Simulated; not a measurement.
# SiO2 (P3_121): Cd_Si, q = 0, part 2 of 2

One charge state (0) of a substitutional impurity in SiO2 (P3_121), run in a cell of 72 host atoms with 1 Si taken out and 1 Cd put in.

Plane-wave PAW DFT, r2SCAN; relaxation and single points of a defect supercell.

So far: The structure; Relaxation, r2SCAN.

## Step 3: Single point

Level of this step: plane-wave PAW DFT, r2SCAN; single point of a neutral defect supercell on the structure relaxed with r2SCAN; PAW set soft_1.

The relaxed structure is kept and the sampling changed to a 2×2×2 shifted mesh. This run also reports how far each state near the gap is spread.

The sampling is now a 2×2×2 shifted mesh.

The input, q0.point/input.yaml:

```yaml
crystal:
  checkpoint: "../q0.relax.run"
  host: checkpoint
basis:
  ecutwfc: 500
  xc_grid: 2
hamiltonian:
  xc: r2scan
  pseudopotentials: { kind: paw, paw: { folder: soft_1 } }
kpoints:
  mp_grid: { grid: [2, 2, 2], shift: [0.5, 0.5, 0.5] }
scf:
  occupations: { method: fermi_dirac, width: 0.01 }
  max_iter: 80
output:
  forces: true
  eigenvalues: true
  charged_corrections:
    epsilon: [2.49, 2.49, 2.52]
    static_epsilon: [4.64, 4.64, 4.86]
    defect_position: [0.265514, 0.265514, 0.5]
  eigenstates: { localisation: true }
  populations: true
  band_densities: [{ bands: [v1, v1] }, { bands: [c1, c1] }]
  write_density: true
  write_potential: true
  volumetric_format: npy
  elf: true
checkpoint:
  read: "../q0.relax.run"
  write: "../q0.point.run"
  compress: false
  write_wavefunctions: false
  write_every: 100000
```

The run is started by

```
$ dft run input.yaml --threads 4 --pin off --max-ram 15073MiB --backend cpu --events-out ev --progress --plain --runs-dir out
```

Numbers of over 12 decimals in the logs are rounded to 6 here.

The log of the run:

```text
[...]
crystal.checkpoint: the structure is that of <dir>, a `relax` run, at its step 12: its result, under r2scan at a charge of 0 e; 72 atoms read, 0 with a starting moment; crystal.structure_sha256 for this input is
[...]
Crystal: 72 atoms, lattice volume = 908.797 Å³
Basis set: ecut = 500 eV, 23025 PW (Γ), exchange–correlation on 144×144×160 points (8 copies of the dense FFT grid, shifted against one another)
Bands: 272, of which v1, the nominal top of the filled ones, is band 200 counted from 1 (199 counted from 0)
Symmetry: 1 space group operations
[...]
k-points: 4 of 8 (time reversal used)
[...]
SCF iter   9: F=-50339.987340 eV  HF=-50339.987340 eV  |F-HF|=1.15e-8  |Δ(HF+E_count)|=   1.42e-8  Δρ=1.62e-6  dr2=2.56e-8  dr2_τ=7.38e-10  ethr=2.50e-11  ⟨swp⟩=11.5  Hψ=7333  notcnv=0
SCF 1 converged in 9 iterations: F = -50339.987340 eV  dr2 = 2.56e-8
[...]
SCF converged after 9 iterations
Free energy (F): -50339.987340 eV
[...]
Internal energy: -50339.987243 eV  (E = F + TS)
E sigma→0 (E₀):  -50339.987291 eV
Entropy (-TS):   -0.000097 eV (-0.001 meV/atom)
Fermi energy:    2.669494 eV
[...]
--- Forces (eV/Å), atoms counted from 1 ---
  atom   1  Si    -0.01217026    -0.01015501    -0.00317765
  atom   2  Si    -0.00603786     0.01788235    -0.00430212
  [... 1 atom left out ...]
  atom   4  O     -0.00762080     0.00213290    -0.01013222
  [... 4 atoms left out ...]
  atom   9  O     -0.01438396    -0.00811575     0.00526080
  atom  10  Cd     0.00617486     0.00566625    -0.00580710
  [... 1 atom left out ...]
  atom  12  Si     0.02003501     0.01467331     0.01437807
  [... 1 atom left out ...]
  atom  14  O     -0.01396968    -0.00179855    -0.00522791
  [... 1 atom left out ...]
  atom  16  O      0.00819164    -0.00042122     0.00555445
  [... 13 atoms left out ...]
  atom  30  Si    -0.00669299    -0.01935345     0.00846329
  [... 1 atom left out ...]
  atom  32  O     -0.00988008     0.00374535     0.00309811
  [... 12 atoms left out ...]
  atom  45  O      0.01413831    -0.00480251    -0.00488219
  [... 27 atoms left out ...]
  max |Σ_I F_I| component: 1.64e-3 eV/Å
--- Band table (eV) ---
[...]
[... further k-points left out ...]
--- Löwdin populations: 72 sites ---
  site symbol       q [e]
     0     Si      2.1984
     1     Si      2.2359
  [... 1 atom left out ...]
     3      O      6.8015
  [... 4 atoms left out ...]
     8      O      6.7843
     9     Cd     18.2283
  [... 1 atom left out ...]
    11     Si      2.2361
  [... 1 atom left out ...]
    13      O      6.7852
  [... 1 atom left out ...]
    15      O      6.8013
  [... 13 atoms left out ...]
    29     Si      2.2264
  [... 1 atom left out ...]
    31      O      6.7853
  [... 12 atoms left out ...]
    44      O      6.7853
  [... 27 atoms left out ...]
  spilling = 0.013032 (of n_electrons = 400.000000)
--- Band densities, each state counted as filled ---
  window                                       electrons  max residual (eV)  cut levels
  bands: [v1, v1]                               2.000000             2.7e-9           0
  bands: [c1, c1]                               2.000000             8.3e-6           0
```

The job ended after 2.2 min (4 threads of Arm Neoverse V1, shared host; peak memory 5.7 GiB; 8.7 min of CPU time).

Under r2SCAN at a 2×2×2 shifted mesh the largest force component on this structure is 0.02 eV/Å.

States next to the filling edge at the first k-point, on the run's own zero (eigenstates.tsv). The participation number counts the atoms that a state is spread over, of 72; bands count from 0.

```
spin  band  energy (eV)  occupation  participation  largest share on  share
both   194        2.097        2.00           39.0               O23   0.05
both   195        2.158        2.00           36.1                O9   0.06
both   196        2.204        2.00           18.0               O16   0.15
both   197        2.274        2.00           11.5                O9   0.20
both   198        2.370        2.00            7.2                O4   0.25
both   199        2.587        2.00            4.5               O16   0.32
both   200        2.750        0.00            7.8               O14   0.17
both   201        9.236        0.00           13.7              Cd10   0.22
both   202        9.941        0.00           44.0              Cd10   0.09
both   203       10.390        0.00           57.1               O40   0.03
both   204       10.460        0.00           51.1               O18   0.04
```

Under r2SCAN at the first k-point of a 2×2×2 shifted mesh, the highest filled state is spread over 5 of 72 atoms, and the lowest empty one, 0.16 eV above it, is spread over 8 of 72 atoms.

Löwdin populations of the atoms near the centre, and their excess over far atoms of the same element, which can also hold differences between inequivalent host sites (the log counts sites from 0):

```
atom  distance from the centre (Å)  electrons  excess
Cd10                          0.44     18.228       -
 O16                          1.85      6.801   0.012
  O4                          1.85      6.802   0.013
 O14                          2.13      6.785  -0.004
  O9                          2.13      6.784  -0.005
Si12                          3.03      2.236   0.036
 Si2                          3.04      2.236   0.036
 O32                          3.27      6.785  -0.004
```

Smooth density of the highest filled band in the ac plane at fractional y = 0.266, through the centre, with atoms of Si and O and Cd within 0.45 Å of it.

Values in Å⁻³, 13 rows by 16 columns, each cell a mean:
```
0.00 0.00 0.01 0.00 0.00 0.00 0.01 0.00 0.00 0.00 0.00 0.00 0.00 0.00 0.00 0.01
0.00 0.00 0.01 0.01 0.00 0.00 0.01 0.00 0.00 0.00 0.00 0.00 0.00 0.00 0.00 0.00
0.00 0.00 0.00 0.00 0.00 0.00 0.00 0.00 0.00 0.00 0.00 0.00 0.00 0.00 0.00 0.00
0.00 0.00 0.00 0.01 0.02 0.01 0.00 0.00 0.00 0.00 0.00 0.00 0.00 0.00 0.00 0.00
0.00 0.00 0.00 0.00 0.01 0.00 0.00 0.00 0.00 0.00 0.00 0.00 0.00 0.00 0.00 0.00
0.00 0.00 0.00 0.00 0.02 0.00 0.00 0.00 0.00 0.00 0.00 0.00 0.00 0.00 0.00 0.00
0.01 0.00 0.00 0.01 0.04 0.01 0.00 0.00 0.00 0.00 0.00 0.00 0.00 0.00 0.00 0.04
0.00 0.01 0.04 0.03 0.01 0.00 0.00 0.00 0.00 0.00 0.00 0.00 0.00 0.00 0.02 0.02
0.00 0.01 0.08 0.12 0.02 0.00 0.00 0.00 0.00 0.00 0.00 0.00 0.00 0.00 0.00 0.00
0.00 0.01 0.04 0.05 0.01 0.00 0.00 0.00 0.00 0.00 0.00 0.00 0.00 0.00 0.00 0.00
0.00 0.00 0.00 0.00 0.00 0.00 0.00 0.00 0.00 0.00 0.00 0.00 0.00 0.00 0.00 0.00
0.00 0.00 0.00 0.00 0.00 0.00 0.00 0.00 0.00 0.00 0.00 0.00 0.00 0.00 0.00 0.00
0.00 0.00 0.00 0.00 0.00 0.00 0.00 0.00 0.00 0.00 0.00 0.00 0.00 0.00 0.00 0.00
```
Columns run along a (9.8 Å), rows up along c (10.8 Å). Atoms in or near the plane, at fractional coordinates: Si at (0.27, 0.00), Si at (0.01, 0.32), O at (0.47, 0.46), Cd at (0.31, 0.50), Si at (0.00, 0.84), O at (0.14, 0.89), O at (0.43, 0.94), Si at (0.77, 0.00), Si at (0.52, 0.33), O at (0.95, 0.44), Si at (0.78, 0.49), Si at (0.50, 0.83), O at (0.93, 0.95).

Smooth density of the lowest empty band in the ac plane at fractional y = 0.266, through the centre, with atoms of Si and O and Cd within 0.45 Å of it.

Values in Å⁻³, 13 rows by 16 columns, each cell a mean:
```
0.00 0.00 0.00 0.00 0.00 0.00 0.00 0.00 0.00 0.00 0.00 0.00 0.00 0.00 0.00 0.00
0.00 0.00 0.00 0.00 0.00 0.00 0.00 0.00 0.00 0.00 0.00 0.00 0.00 0.00 0.00 0.00
0.00 0.00 0.00 0.00 0.00 0.00 0.00 0.00 0.00 0.00 0.00 0.00 0.00 0.00 0.00 0.00
0.00 0.00 0.00 0.00 0.00 0.00 0.00 0.00 0.00 0.00 0.00 0.00 0.00 0.00 0.00 0.00
0.00 0.00 0.00 0.00 0.01 0.01 0.00 0.00 0.00 0.00 0.00 0.00 0.00 0.00 0.00 0.00
0.00 0.00 0.00 0.00 0.03 0.02 0.00 0.00 0.00 0.00 0.00 0.00 0.00 0.00 0.00 0.00
0.00 0.00 0.00 0.00 0.08 0.13 0.05 0.19 0.23 0.03 0.00 0.00 0.00 0.00 0.00 0.00
0.00 0.01 0.05 0.07 0.01 0.01 0.05 0.14 0.13 0.02 0.01 0.01 0.00 0.00 0.01 0.00
0.00 0.00 0.07 0.13 0.01 0.00 0.00 0.00 0.00 0.00 0.00 0.00 0.00 0.00 0.00 0.00
0.00 0.00 0.00 0.00 0.00 0.00 0.00 0.00 0.00 0.00 0.00 0.00 0.00 0.00 0.00 0.00
0.00 0.00 0.00 0.00 0.00 0.00 0.00 0.00 0.00 0.00 0.00 0.00 0.00 0.00 0.00 0.00
0.00 0.00 0.00 0.00 0.00 0.00 0.00 0.00 0.00 0.00 0.00 0.00 0.00 0.00 0.00 0.00
0.00 0.00 0.00 0.00 0.00 0.00 0.00 0.00 0.00 0.00 0.00 0.00 0.00 0.00 0.00 0.00
```
Columns run along a (9.8 Å), rows up along c (10.8 Å). Atoms in or near the plane, at fractional coordinates: Si at (0.27, 0.00), Si at (0.01, 0.32), O at (0.47, 0.46), Cd at (0.31, 0.50), Si at (0.00, 0.84), O at (0.14, 0.89), O at (0.43, 0.94), Si at (0.77, 0.00), Si at (0.52, 0.33), O at (0.95, 0.44), Si at (0.78, 0.49), Si at (0.50, 0.83), O at (0.93, 0.95).

ELF in the ac plane at fractional y = 0.266, through the centre, with atoms of Si and O and Cd within 0.45 Å of it. It is the smooth field of the valence electrons, not physical close to the nuclei.

Ten even steps from '_' (0.01) to '@' (0.84), each cell a mean:
```
**..::++##%%++::::%%@@@@@@@@++....==**##==::::%%@@%%%%@@
**::++%%@@@@@@==::%%@@##%%@@**::==%%@@@@@@==::%%@@##%%@@
--::%%@@%%@@@@++..++%%@@@@@@==::##@@@@@@@@++..==%%@@@@%%
::::**@@@@@@%%--__..++####==::..==%%%%@@%%==__..--++++--
--::::==++++--..______......------::--====..______....::
****==..________________::++%%%%##--________________::==
##**==..____--====..____::**%%@@%%++..______________::++
++==::____--**####==____..++%%%%##==________________..==
....______--++**++--..____..--==--..______..::..______..
__________....::::....__________________..::--::..______
::________..::--==--::..==****--______..::::::....::====
##--______::==**##++::--%%@@@@%%--____....::::::**%%@@@@
@@==____....--++**==::**%%++%%%%==__::----::::++@@@@##@@
@@==..--====::::--::::**%%##%%%%--::++%%@@##::++@@%%++%%
##--==##%%%%##==..__..==##@@@@++::++%%@@@@%%==::**%%@@@@
::..==@@@@@@@@%%--____..--==--..::**@@@@@@%%==__::++**++
::::--**%%@@@@%%--______..::--==----++##%%**::____......
##**--::--++++--________::++%%@@##--....::..________::++
%%##++..________________::**%%@@%%==..______________--**
##**==..______......____..++####**::______....______::++
----..______..--==--..____..----::______..::--::______::
__________..::--++==..________________..::--==::..______
__________....::--::..::::..________........::..::--==--
==____..::::..::::--**%%%%##--____..::....--::==%%@@@@%%
```
Columns run along a (9.8 Å), rows up along c (10.8 Å). Atoms in or near the plane, at fractional coordinates: Si at (0.27, 0.00), Si at (0.01, 0.32), O at (0.47, 0.46), Cd at (0.31, 0.50), Si at (0.00, 0.84), O at (0.14, 0.89), O at (0.43, 0.94), Si at (0.77, 0.00), Si at (0.52, 0.33), O at (0.95, 0.44), Si at (0.78, 0.49), Si at (0.50, 0.83), O at (0.93, 0.95).

## Step 4: Results

| Item | Value |
| --- | --- |
| charge | 0 |
| total moment | none, the run has no spin polarisation |
| energy over the lowest state of this charge, uncorrected | 0.34 eV |
| energy gained in the first finished relaxation of this state as set up | 15.55 eV, from the randomly displaced start |
| largest displacement from the ideal sites | 0.72 Å |
| neighbours of Cd10 | O 1.96, O 1.96, O 2.09, O 2.09, Si 3.23, Si 3.23, Si 3.27, Si 3.27 Å |
| move of Cd10 off its site | 0.44 Å |
| highest filled state at the first k-point | spread over 5 of 72 atoms |
| lowest empty state at the first k-point | 0.16 eV above it, spread over 8 of 72 atoms |

What this shows: At charge 0 the cell relaxes by 15.55 eV from its start (a figure that depends in part on that start) in its first finished relaxation; after the last one (r2SCAN) atoms stand up to 0.72 Å from the ideal sites; at the first k-point the highest filled state is spread over 5 of 72 atoms and the lowest empty one lies 0.16 eV above it. Another run of this charge, with another spin or start, lies 0.34 eV lower under r2SCAN at a 2×2×2 shifted mesh, so this is not the ground state. The energy fell by 15.548 eV from the randomly displaced start; against the sites as typed, O9 ends farthest off, by 0.72 Å, once the mean shift is taken out. What this leaves open: r2SCAN makes the gap too small and tends to spread out bound carriers; spin–orbit coupling, which can matter with heavy atoms, is left out.

[Logs are printed without paths, hosts, clocks, repeated set-up lines and the standing remarks that a program may print on its own settings, such as how far it seeks lower states.]

[Hosts, paths, dates, database ids (printed as entryN), source tags and the programs' standing remarks are cut or masked in the printed files.]

[A defect's name tells the site on which it was built; relaxed atoms can leave that site.]

[For some hosts the program warned that the k-mesh of the response run may be too coarse for force constants and the static dielectric constant; such warnings are not shown here.]
